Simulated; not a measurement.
## Where the muon stops in SrCl2

Wanted: stable muon positions in SrCl2, their energies and their couplings to electrons and nuclei. The muon is a hydrogen atom in the runs.

Calculated with an electronic-structure code; DFT, PBE, plane-wave PAW, PAW set soft_2, spin-polarised where the cell is neutral, scalar-relativistic.

## (1) The starting structure

The cell holds 13 atoms: 4 Sr, 8 Cl and 1 H. Cell: a = 6.977 Å, b = 6.977 Å, c = 6.977 Å, α = 90.0°, β = 90.0°, γ = 90.0°. It derives from SrCl2. Nearest the centre at fractional (0.007, 0.004, 0.497): H13 at 0.00 Å, Cl9 at 2.96 Å, Cl6 at 2.99 Å, Cl7 at 3.00 Å, Cl12 at 3.02 Å, Cl8 at 3.02 Å, Cl11 at 3.04 Å, Cl10 at 3.06 Å. The cell carries charge +1.

## (2) Start at (0.007, 0.004, 0.497), cell charge +1

The muon is put into a void, 2.96 Å from the nearest atom. The cell has one electron fewer, as for a bare positive muon.

File input.yaml:

```yaml
crystal:
  lattice:
    - [6.9767, 0.0, 0.0]
    - [0.0, 6.9767, 0.0]
    - [0.0, 0.0, 6.9767]
  atoms:
    - { symbol: Sr, position: [0.0, 0.0, 0.0] }
    - { symbol: Sr, position: [0.5, 0.5, 0.0] }
    - { symbol: Sr, position: [0.5, 0.0, 0.5] }
    - { symbol: Sr, position: [0.0, 0.5, 0.5] }
    - { symbol: Cl, position: [0.75, 0.75, 0.75] }
    - { symbol: Cl, position: [0.25, 0.25, 0.75] }
    - { symbol: Cl, position: [0.25, 0.75, 0.25] }
    - { symbol: Cl, position: [0.75, 0.25, 0.25] }
    - { symbol: Cl, position: [0.25, 0.25, 0.25] }
    - { symbol: Cl, position: [0.75, 0.75, 0.25] }
    - { symbol: Cl, position: [0.75, 0.25, 0.75] }
    - { symbol: Cl, position: [0.25, 0.75, 0.75] }
    - { symbol: H, position: [0.00717, 0.0043, 0.49713] }
total_charge: 1
kpoints:
  mp_grid: { grid: [2, 2, 2] }
scf:
  lower_state_search: "off"
  occupations: { method: fermi_dirac, width: 0.02 }
hamiltonian:
  xc: pbe
output:
  efg:
    contact_densities: true
    quadrupole_moments_barn: { Sr: 0.305, Cl: -0.08112 }
  forces: true
# [... lines on directions and stored grids left out ...]
relax:
  f_tol: 0.03
  max_steps: 35
```

Launch:

```bash
> dft run input.yaml --threads 2 --pin off --max-ram 5120MiB --backend cpu --events-out ev --progress --plain --runs-dir out
```

Numbers of over 12 decimals in the logs are rounded to 6 here.

Log:

```text
Sr: output.efg is read without spin–orbit coupling, which moves field gradients at and beside such atoms by some per cent and up to a factor of two; PAW files take it under magnetization.noncollinear and magnetization.spin_orbit
Engine: dft, aarch64-unknown-linux-gnu
Pseudopotentials: kind: paw
Pseudopotential: Sr, paw, valence charge 10, recommended cutoff 420 eV (normal), Sr.paw
Pseudopotential: Cl, paw, valence charge 7, recommended cutoff 420 eV (normal), Cl.paw
Pseudopotential: H, paw, valence charge 1, recommended cutoff 420 eV (normal), H.paw
Functional definition: PBE
  parameter kappa = 0.804
  parameter beta = 0.066725
  exchange = pbe_x(kappa = kappa, mu = beta*pi^2/3)
  correlation = pbe_c(beta = beta)
Crystal: 13 atoms, lattice volume = 339.586 Å³
Basis set: ecut = 420 eV, 6619 PW (Γ), exchange–correlation on 96×96×96 points (8 copies of the dense FFT grid, shifted against one another)
Bands: 61, of which v1, the nominal top of the filled ones, is band 48 counted from 1 (47 counted from 0)
Symmetry: 1 space group operations
Space group: P1 (ITA 1), of the structure as read, at distance tolerance 7.0e-5 Å
k-points: 8
Non-local potential: Sr, projectors of the file, l = 0: 3, l = 1: 2, l = 2: 2
Non-local potential: Cl, projectors of the file, l = 0: 2, l = 1: 2, l = 2: 2
Non-local potential: H, projectors of the file, l = 0: 2, l = 1: 1
PAW form: soft (Blöchl's): semilocal exchange-correlation on the pseudo side does not see the compensation charge
PAW one-centre angular grid: Sr, 110 points (default); XC on 64 Gauss nodes
PAW one-centre angular grid: Cl, 110 points (default); XC on 64 Gauss nodes
PAW one-centre angular grid: H, 110 points (default); XC on 64 Gauss nodes
Initial density: superposition of atomic densities (neutral atoms scaled as one to the charged cell's electrons: chi_scale 0, normalization atom), corrected by the library's trained network
Initial wavefunctions: pseudopotential atomic-orbital guess
Functional: x = pbe(κ = 0.804, μ = 0.219515), c = pbe(β = 0.066725)
SCF iter   1: F=—  HF=-22861.050422 eV  |F-HF|=—  |Δ(HF+E_count)|=         —  Δρ=2.73e-2  dr2=5.68e0  ethr=1.77e-3  ⟨swp⟩=13.8  Hψ=3038  notcnv=0  defer=12
preconditioner: auto → Resta (q_TF=auto, 2.210 Å⁻¹)  ε∞=2.9  [insulator: Δε(μ)=1.883 eV  Ē_g=13.669 eV  σ=0.020 eV  W_gap=1.00  n_scr=80 (ndim 8)  ℏωp=18.9 eV  f_vac=0.070  D(μ)=0.00/eV (n_scr^D=0)  ε∞_Penn≈2.9]
SCF iter   2: F=—  HF=-22859.423291 eV  |F-HF|=—  |Δ(HF+E_count)|=    1.63e0  Δρ=5.04e-3  dr2=2.01e-1  ethr=1.77e-3  ⟨swp⟩=3.1  Hψ=832  notcnv=0  defer=53
preconditioner: auto → LDOS  [insulator: Δε(μ)=0.297 eV  Ē_g=13.481 eV  σ=0.020 eV  W_gap=0.62  n_scr=80 (ndim 8)  ℏωp=18.9 eV  f_vac=0.072  D(μ)=8.59/eV (n_scr^D=56)  ε∞_Penn≈3.0  β→1.0]
[...]
relax step  23: F+E_penalty+E_count = -22862.53490893 eV  Δ(F+E_penalty+E_count) = -1.623e-8 eV  max|allowed force component| = 2.268e-2 eV/Å  Δτ_max = 0.0000 Å  (2 SCF iters, accepted)
NSCF: frozen V_eff on 8 k-points
[...]
SCF converged after 2 iterations
Free energy (F): -22862.534909 eV
Harris-Foulkes:  -22862.534909 eV  (|F-HF|=6.08e-8)
Internal energy: -22862.534909 eV  (E = F + TS)
E sigma→0 (E₀):  -22862.534909 eV
Fermi energy:    5.380564 eV
[...]
--- Forces (eV/Å), atoms counted from 1 ---
  atom   1  Sr    -0.00932956    -0.00636730    -0.00378143
  atom   2  Sr     0.01263715     0.01650814    -0.01682460
  atom   3  Sr     0.00703581    -0.00629401     0.00255869
  atom   4  Sr    -0.00832944     0.00483706     0.00258579
  atom   5  Cl     0.00571617     0.00477685    -0.00322191
  atom   6  Cl    -0.02268047    -0.01157610    -0.00637826
  atom   7  Cl    -0.00718480     0.00064065     0.01554184
  atom   8  Cl     0.00670940    -0.01231217     0.00385669
  atom   9  Cl    -0.01181491    -0.01548440     0.01515132
  atom  10  Cl     0.00200032     0.00387135    -0.00319676
  atom  11  Cl    -0.00055437     0.01004370     0.00746161
  atom  12  Cl     0.00782916    -0.00571773     0.00527132
  atom  13  H      0.01794190     0.01703697    -0.01901075
  max |Σ_I F_I| component: 3.70e-5 eV/Å
--- PAW observables at the nuclei: V_zz in 10²¹ V/m², potentials from the cell's mean, atoms counted from 1 ---
[...]
atom  12  Cl V_zz =    -1.328238   η = 0.8785   by run symmetry: allowed   C_q = +2.6053 MHz
            electrostatic potential = -1775.037748 V   contact ρ = 24093.459718 e/Å³
  atom  13  H  V_zz =    +2.273739   η = 0.0044   by run symmetry: allowed
            electrostatic potential = -35.206551 V   contact ρ = 2.598160 e/Å³
--- Band table (eV; the first three rows and the last of 8) ---
  k-point 0: bands = [... 44 lower, 2.8116, 3.0544, 3.0896, 3.1376, 7.6132, 8.8178, 9.1046, 9.1703, ... 9 higher]
  k-point 1: bands = [... 44 lower, 2.7600, 2.8941, 3.0756, 3.1053, 7.8621, 9.2918, 9.3344, 9.5613, ... 9 higher]
  k-point 2: bands = [... 44 lower, 2.7462, 2.8898, 3.0549, 3.0960, 7.8526, 9.2844, 9.4184, 9.5107, ... 9 higher]
  k-point 7: bands = [... 44 lower, 2.3151, 2.5104, 2.5518, 2.6532, 7.8352, 9.3195, 9.3739, 9.7049, ... 9 higher]
--- Relaxed structure (23 steps of the walk, 21 accepted, 0 SCFs on fresh bases) ---
  F+E_penalty+E_count = -22862.53490893 eV   max|allowed force component| = 2.268e-2 eV/Å
  atoms:
    - { symbol: Sr, position: [-0.037218, 0.021711, -0.028248] }
    - { symbol: Sr, position: [0.521612, 0.521624, -0.018912] }
    - { symbol: Sr, position: [0.523734, -0.035376, 0.485401] }
    - { symbol: Sr, position: [0.020105, 0.526017, 0.539456] }
    - { symbol: Cl, position: [0.754758, 0.755222, 0.746738] }
    - { symbol: Cl, position: [0.236149, 0.287280, 0.811963] }
    - { symbol: Cl, position: [0.294368, 0.680795, 0.275332] }
    - { symbol: Cl, position: [0.682634, 0.230580, 0.211503] }
    - { symbol: Cl, position: [0.164325, 0.165221, 0.331139] }
    - { symbol: Cl, position: [0.802235, 0.747818, 0.251238] }
    - { symbol: Cl, position: [0.743973, 0.253809, 0.702322] }
    - { symbol: Cl, position: [0.252426, 0.796047, 0.762542] }
    - { symbol: H, position: [0.048069, 0.053552, 0.426656] }
```

The job ended after 2.6 min (2 threads of Arm Neoverse N1, shared host; peak memory 0.67 GiB; 5.2 min of CPU time).

Relaxation path (22 of 23):

| step | energy less that of the first step (eV) | largest force component (eV/Å) |
| --- | --- | --- |
| 1 | 0.0000 | 0.1457 |
| 2 | -0.0483 | 0.2144 |
| 3 | -0.1517 | 0.5396 |
| 4 | -0.4002 | 0.9153 |
| 5 | -0.8656 | 1.3041 |
| 6 | -1.6355 | 1.8211 |
| 7 | -2.6296 | 1.6267 |
| 8 | -2.3867 | 5.5725 |
| 9 | -2.9892 | 0.6678 |
| 10 | -3.0829 | 0.2200 |
| 11 | -3.1313 | 0.0782 |
| 13 | -3.1497 | 0.0223 |
| 14 | -3.1497 | 0.0223 |
| 15 | -3.1501 | 0.0731 |
| 16 | -3.1512 | 0.0328 |
| 17 | -3.1575 | 0.0424 |
| 18 | -3.1711 | 0.0116 |
| 19 | -3.1670 | 0.0850 |
| 20 | -3.1743 | 0.0241 |
| 21 | -3.1758 | 0.0306 |
| 22 | -3.1767 | 0.0227 |
| 23 | -3.1767 | 0.0227 |

Relaxation steps 8, 19 were tried and not accepted.

The atoms that moved most (Å):

| atom | dx | dy | dz | length |
| --- | --- | --- | --- | --- |
| Cl9 | -0.598 | -0.591 | 0.566 | 1.014 |
| H13 | 0.285 | 0.344 | -0.492 | 0.664 |
| Cl7 | 0.310 | -0.483 | 0.177 | 0.600 |
| Cl8 | -0.470 | -0.135 | -0.269 | 0.558 |
| Cl6 | -0.097 | 0.260 | 0.432 | 0.514 |
| Cl10 | 0.364 | -0.015 | 0.009 | 0.365 |
| Sr1 | -0.260 | 0.151 | -0.197 | 0.359 |
| Sr4 | 0.140 | 0.182 | 0.275 | 0.358 |

The relaxed structure:

```xyz
13
Lattice="6.9767 0.0000 0.0000 0.0000 6.9767 0.0000 0.0000 0.0000 6.9767" Properties=species:S:1:pos:R:3 pbc="T T T"
Sr   -0.2597    0.1515   -0.1971
Sr    3.6391    3.6392   -0.1319
Sr    3.6539   -0.2468    3.3865
Sr    0.1403    3.6699    3.7636
Cl    5.2657    5.2690    5.2098
Cl    1.6475    2.0043    5.6648
Cl    2.0537    4.7497    1.9209
Cl    4.7625    1.6087    1.4756
Cl    1.1464    1.1527    2.3103
Cl    5.5970    5.2173    1.7528
Cl    5.1905    1.7708    4.8999
Cl    1.7611    5.5538    5.3200
H     0.3354    0.3736    2.9766
```

Nearest to the muon at the end: Cl 1.31 Å, Cl 3.00 Å, Cl 3.19 Å, Cl 3.21 Å, Sr 3.24 Å, Cl 3.28 Å. The second moment of the nuclear dipoles gives a zero-field width Δ of 0.163 μs⁻¹.

## (3) Start at (0.007, 0.004, 0.497), neutral cell

The muon is put into a void, 2.96 Å from the nearest atom. The cell keeps the electron, as for muonium.

Changes to input.yaml since step 2:

```diff
@@ -18,4 +18,5 @@
     - { symbol: Cl, position: [0.25, 0.75, 0.75] }
-    - { symbol: H, position: [0.00717, 0.0043, 0.49713] }
-total_charge: 1
+    - { symbol: H, position: [0.00717, 0.0043, 0.49713], spin: 0.8 }
+magnetization:
+  spin_polarized: true
 kpoints:
```

Log:

```text
[...]
Crystal: 13 atoms, lattice volume = 339.586 Å³
Basis set: ecut = 420 eV, 6619 PW (Γ), exchange–correlation on 96×96×96 points (8 copies of the dense FFT grid, shifted against one another)
Bands: 62, of which v1, the nominal top of the filled ones, is band 49 counted from 1 (48 counted from 0)
Symmetry: 1 space group operations
[...]
k-points: 8
[...]
Starting moments: Σ|m| = 0.8 μB on 1 of 13 sites
[...]
SCF iter   1: F=—  HF=-22860.698440 eV  |F-HF|=—  |Δ(HF+E_count)|=         —  Δρ=2.08e-2 (↑2.06e-2 ↓2.08e-2)  dr2=1.06e1  dr2_m=1.56e-2  M=1.000 μB ∫|m|=1.011 μB  β_m=1.00  ethr=3.10e-3  ⟨swp⟩=11.8  Hψ=6306  notcnv=0
[...]
spin=Collinear: Resta preconditioning applied to the charge; magnetization (m = ρ↑ − ρ↓) channel mixes plain (no charge-response kernel on spin).
[...]
--- Band table (eV; the first three rows and the last of 16) ---
[...]
--- Relaxed structure (2 steps of the walk, 2 accepted, 0 SCFs on fresh bases) ---
  F+E_penalty+E_count = -22856.40075385 eV   max|allowed force component| = 2.002e-2 eV/Å
  atoms:
    - { symbol: Sr, position: [-1.0961675289939266e-5, -1.0932504116012048e-5, 1.4422998529009443e-5] }
    - { symbol: Sr, position: [0.500389, 0.500233, -0.000155718] }
    - { symbol: Sr, position: [0.499963, -4.6317388558612737e-7, 0.500001] }
    - { symbol: Sr, position: [-7.074982850427525e-6, 0.499978, 0.500007] }
    - { symbol: Cl, position: [0.749016, 0.749007, 0.750997] }
    - { symbol: Cl, position: [0.251320, 0.251314, 0.751323] }
    - { symbol: Cl, position: [0.251285, 0.748726, 0.248725] }
    - { symbol: Cl, position: [0.748823, 0.251209, 0.248794] }
    - { symbol: Cl, position: [0.251390, 0.251401, 0.248592] }
    - { symbol: Cl, position: [0.748941, 0.748932, 0.248912] }
    - { symbol: Cl, position: [0.748902, 0.251130, 0.751111] }
    - { symbol: Cl, position: [0.251216, 0.748814, 0.751190] }
    - { symbol: H, position: [0.00594241, 0.0035663, 0.497620] }
[key lines of the parts left out:]
SCF converged after 5 iterations
Magnetization: 1.0000 μB (49.0000 up, 48.0000 down)
Free energy (F): -22856.400754 eV
Fermi energy:    5.034705 eV
```

It took 41 s on 2 threads; peak memory 0.75 GiB.

Step by step:

| step | energy less that of the first step (eV) | largest force component (eV/Å) |
| --- | --- | --- |
| 1 | 0.0000 | 0.0348 |
| 2 | -0.0013 | 0.0200 |

The atoms that moved most (Å):

| atom | dx | dy | dz | length |
| --- | --- | --- | --- | --- |
| Cl9 | 0.010 | 0.010 | -0.010 | 0.017 |
| Cl6 | 0.009 | 0.009 | 0.009 | 0.016 |
| Cl7 | 0.009 | -0.009 | -0.009 | 0.015 |
| Cl8 | -0.008 | 0.008 | -0.008 | 0.014 |
| Cl12 | 0.008 | -0.008 | 0.008 | 0.014 |
| Cl11 | -0.008 | 0.008 | 0.008 | 0.013 |
| Cl10 | -0.007 | -0.007 | -0.008 | 0.013 |
| Cl5 | -0.007 | -0.007 | 0.007 | 0.012 |

The relaxed structure:

```xyz
13
Lattice="6.9767 0.0000 0.0000 0.0000 6.9767 0.0000 0.0000 0.0000 6.9767" Properties=species:S:1:pos:R:3 pbc="T T T"
Sr   -0.0001   -0.0001    0.0001
Sr    3.4911    3.4900   -0.0011
Sr    3.4881    0.0000    3.4884
Sr    0.0000    3.4882    3.4884
Cl    5.2257    5.2256    5.2395
Cl    1.7534    1.7533    5.2418
Cl    1.7531    5.2236    1.7353
Cl    5.2243    1.7526    1.7358
Cl    1.7539    1.7540    1.7344
Cl    5.2251    5.2251    1.7366
Cl    5.2249    1.7521    5.2403
Cl    1.7527    5.2243    5.2408
H     0.0415    0.0249    3.4717
```

Nearest to the muon at the end: Cl 2.99 Å, Cl 3.01 Å, Cl 3.02 Å, Cl 3.04 Å, Cl 3.04 Å, Cl 3.05 Å. The cell keeps 1.00 μB; muon coupling A_iso 4477 MHz.

## (4) Start at (0.876, 0.873, 0.879), cell charge +1

The muon is put 1.50 Å from its nearest atom, a rough guess at a bonding site. The cell has one electron fewer, as for a bare positive muon.

Changes to input.yaml since step 3:

```diff
@@ -18,5 +18,4 @@
     - { symbol: Cl, position: [0.25, 0.75, 0.75] }
-    - { symbol: H, position: [0.00717, 0.0043, 0.49713], spin: 0.8 }
-magnetization:
-  spin_polarized: true
+    - { symbol: H, position: [0.87586, 0.87272, 0.879] }
+total_charge: 1
 kpoints:
@@ -33,3 +32,2 @@
   forces: true
-# [... lines on directions and stored grids left out ...]
 relax:
```

Log:

```text
[...]
Crystal: 13 atoms, lattice volume = 339.586 Å³
Basis set: ecut = 420 eV, 6619 PW (Γ), exchange–correlation on 96×96×96 points (8 copies of the dense FFT grid, shifted against one another)
Bands: 61, of which v1, the nominal top of the filled ones, is band 48 counted from 1 (47 counted from 0)
Symmetry: 1 space group operations
[...]
k-points: 8
[...]
SCF iter   1: F=—  HF=-22859.640921 eV  |F-HF|=—  |Δ(HF+E_count)|=         —  Δρ=1.57e-2  dr2=1.77e0  ethr=1.77e-3  ⟨swp⟩=12.1  Hψ=3108  notcnv=0  defer=6
[...]
SCF iter   7: F=-22858.890221 eV  HF=-22858.890219 eV  |F-HF|=1.83e-6  |Δ(HF+E_count)|=   3.14e-5  Δρ=1.40e-5  dr2=1.03e-6  ethr=1.78e-8  ⟨swp⟩=4.0  Hψ=1626  notcnv=0
SCF 1 converged in 7 iterations: F = -22858.890221 eV  dr2 = 1.03e-6
[...]
atom  13  H  V_zz =    +0.505377   η = 0.5731   by run symmetry: allowed
            electrostatic potential = -35.411449 V   contact ρ = 2.188167 e/Å³
--- Relaxed structure (16 steps of the walk, 15 accepted, 0 SCFs on fresh bases) ---
  F+E_penalty+E_count = -22862.72868253 eV   max|allowed force component| = 2.594e-2 eV/Å
  atoms:
    - { symbol: Sr, position: [0.034341, 0.034083, -0.00396011] }
    - { symbol: Sr, position: [0.484441, 0.484177, -0.00331196] }
    - { symbol: Sr, position: [0.498748, 0.020123, 0.496634] }
    - { symbol: Sr, position: [0.020378, 0.498493, 0.496642] }
    - { symbol: Cl, position: [0.761439, 0.761212, 0.740201] }
    - { symbol: Cl, position: [0.259407, 0.259147, 0.737270] }
    - { symbol: Cl, position: [0.259118, 0.759331, 0.253951] }
    - { symbol: Cl, position: [0.759610, 0.258841, 0.253953] }
    - { symbol: Cl, position: [0.259361, 0.259103, 0.251175] }
    - { symbol: Cl, position: [0.759063, 0.758853, 0.187343] }
    - { symbol: Cl, position: [0.759392, 0.260865, 0.753155] }
    - { symbol: Cl, position: [0.261105, 0.759130, 0.753153] }
    - { symbol: H, position: [0.759456, 0.759362, 0.962796] }
[key lines of the parts left out:]
SCF converged after 3 iterations
Free energy (F): -22862.728683 eV
Fermi energy:    5.563604 eV
```

Run time: 85 s. Hardware: 2 threads; peak memory 0.64 GiB.

Step by step:

| step | energy less that of the first step (eV) | largest force component (eV/Å) |
| --- | --- | --- |
| 1 | 0.0000 | 5.9231 |
| 2 | -2.1695 | 3.0753 |
| 3 | -2.8589 | 1.8889 |
| 4 | -3.1857 | 0.9732 |
| 5 | -3.3729 | 0.4437 |
| 6 | -3.4982 | 0.4850 |
| 7 | -3.6273 | 0.3667 |
| 8 | -3.7586 | 0.2295 |
| 9 | -3.7288 | 0.6897 |
| 10 | -3.8062 | 0.1323 |
| 11 | -3.8255 | 0.0640 |
| 12 | -3.8373 | 0.0178 |
| 13 | -3.8373 | 0.0178 |
| 14 | -3.8379 | 0.0440 |
| 15 | -3.8385 | 0.0260 |
| 16 | -3.8385 | 0.0259 |

Relaxation step 9 was tried and not accepted.

The atoms that moved most (Å):

| atom | dx | dy | dz | length |
| --- | --- | --- | --- | --- |
| H13 | -0.812 | -0.791 | 0.585 | 1.275 |
| Cl10 | 0.063 | 0.062 | -0.437 | 0.446 |
| Sr1 | 0.240 | 0.238 | -0.028 | 0.339 |
| Sr2 | -0.109 | -0.110 | -0.023 | 0.157 |
| Sr4 | 0.142 | -0.011 | -0.023 | 0.144 |
| Sr3 | -0.009 | 0.140 | -0.023 | 0.143 |
| Cl5 | 0.080 | 0.078 | -0.068 | 0.131 |
| Cl6 | 0.066 | 0.064 | -0.089 | 0.128 |

Nearest to the muon at the end: Cl 1.55 Å, Cl 1.57 Å, Sr 2.72 Å, Sr 2.72 Å, Cl 3.77 Å, Cl 3.77 Å. The second moment of the nuclear dipoles gives a zero-field width Δ of 0.135 μs⁻¹.

(Part 1 of 2 ends here.)

[Logs are printed without paths, hosts, clocks, repeated set-up lines and the standing remarks that a program may print on its own settings, such as how far it seeks lower states.]

[Hosts, paths, dates, database ids (printed as entryN), source tags and the programs' standing remarks are cut or masked in the printed files.]
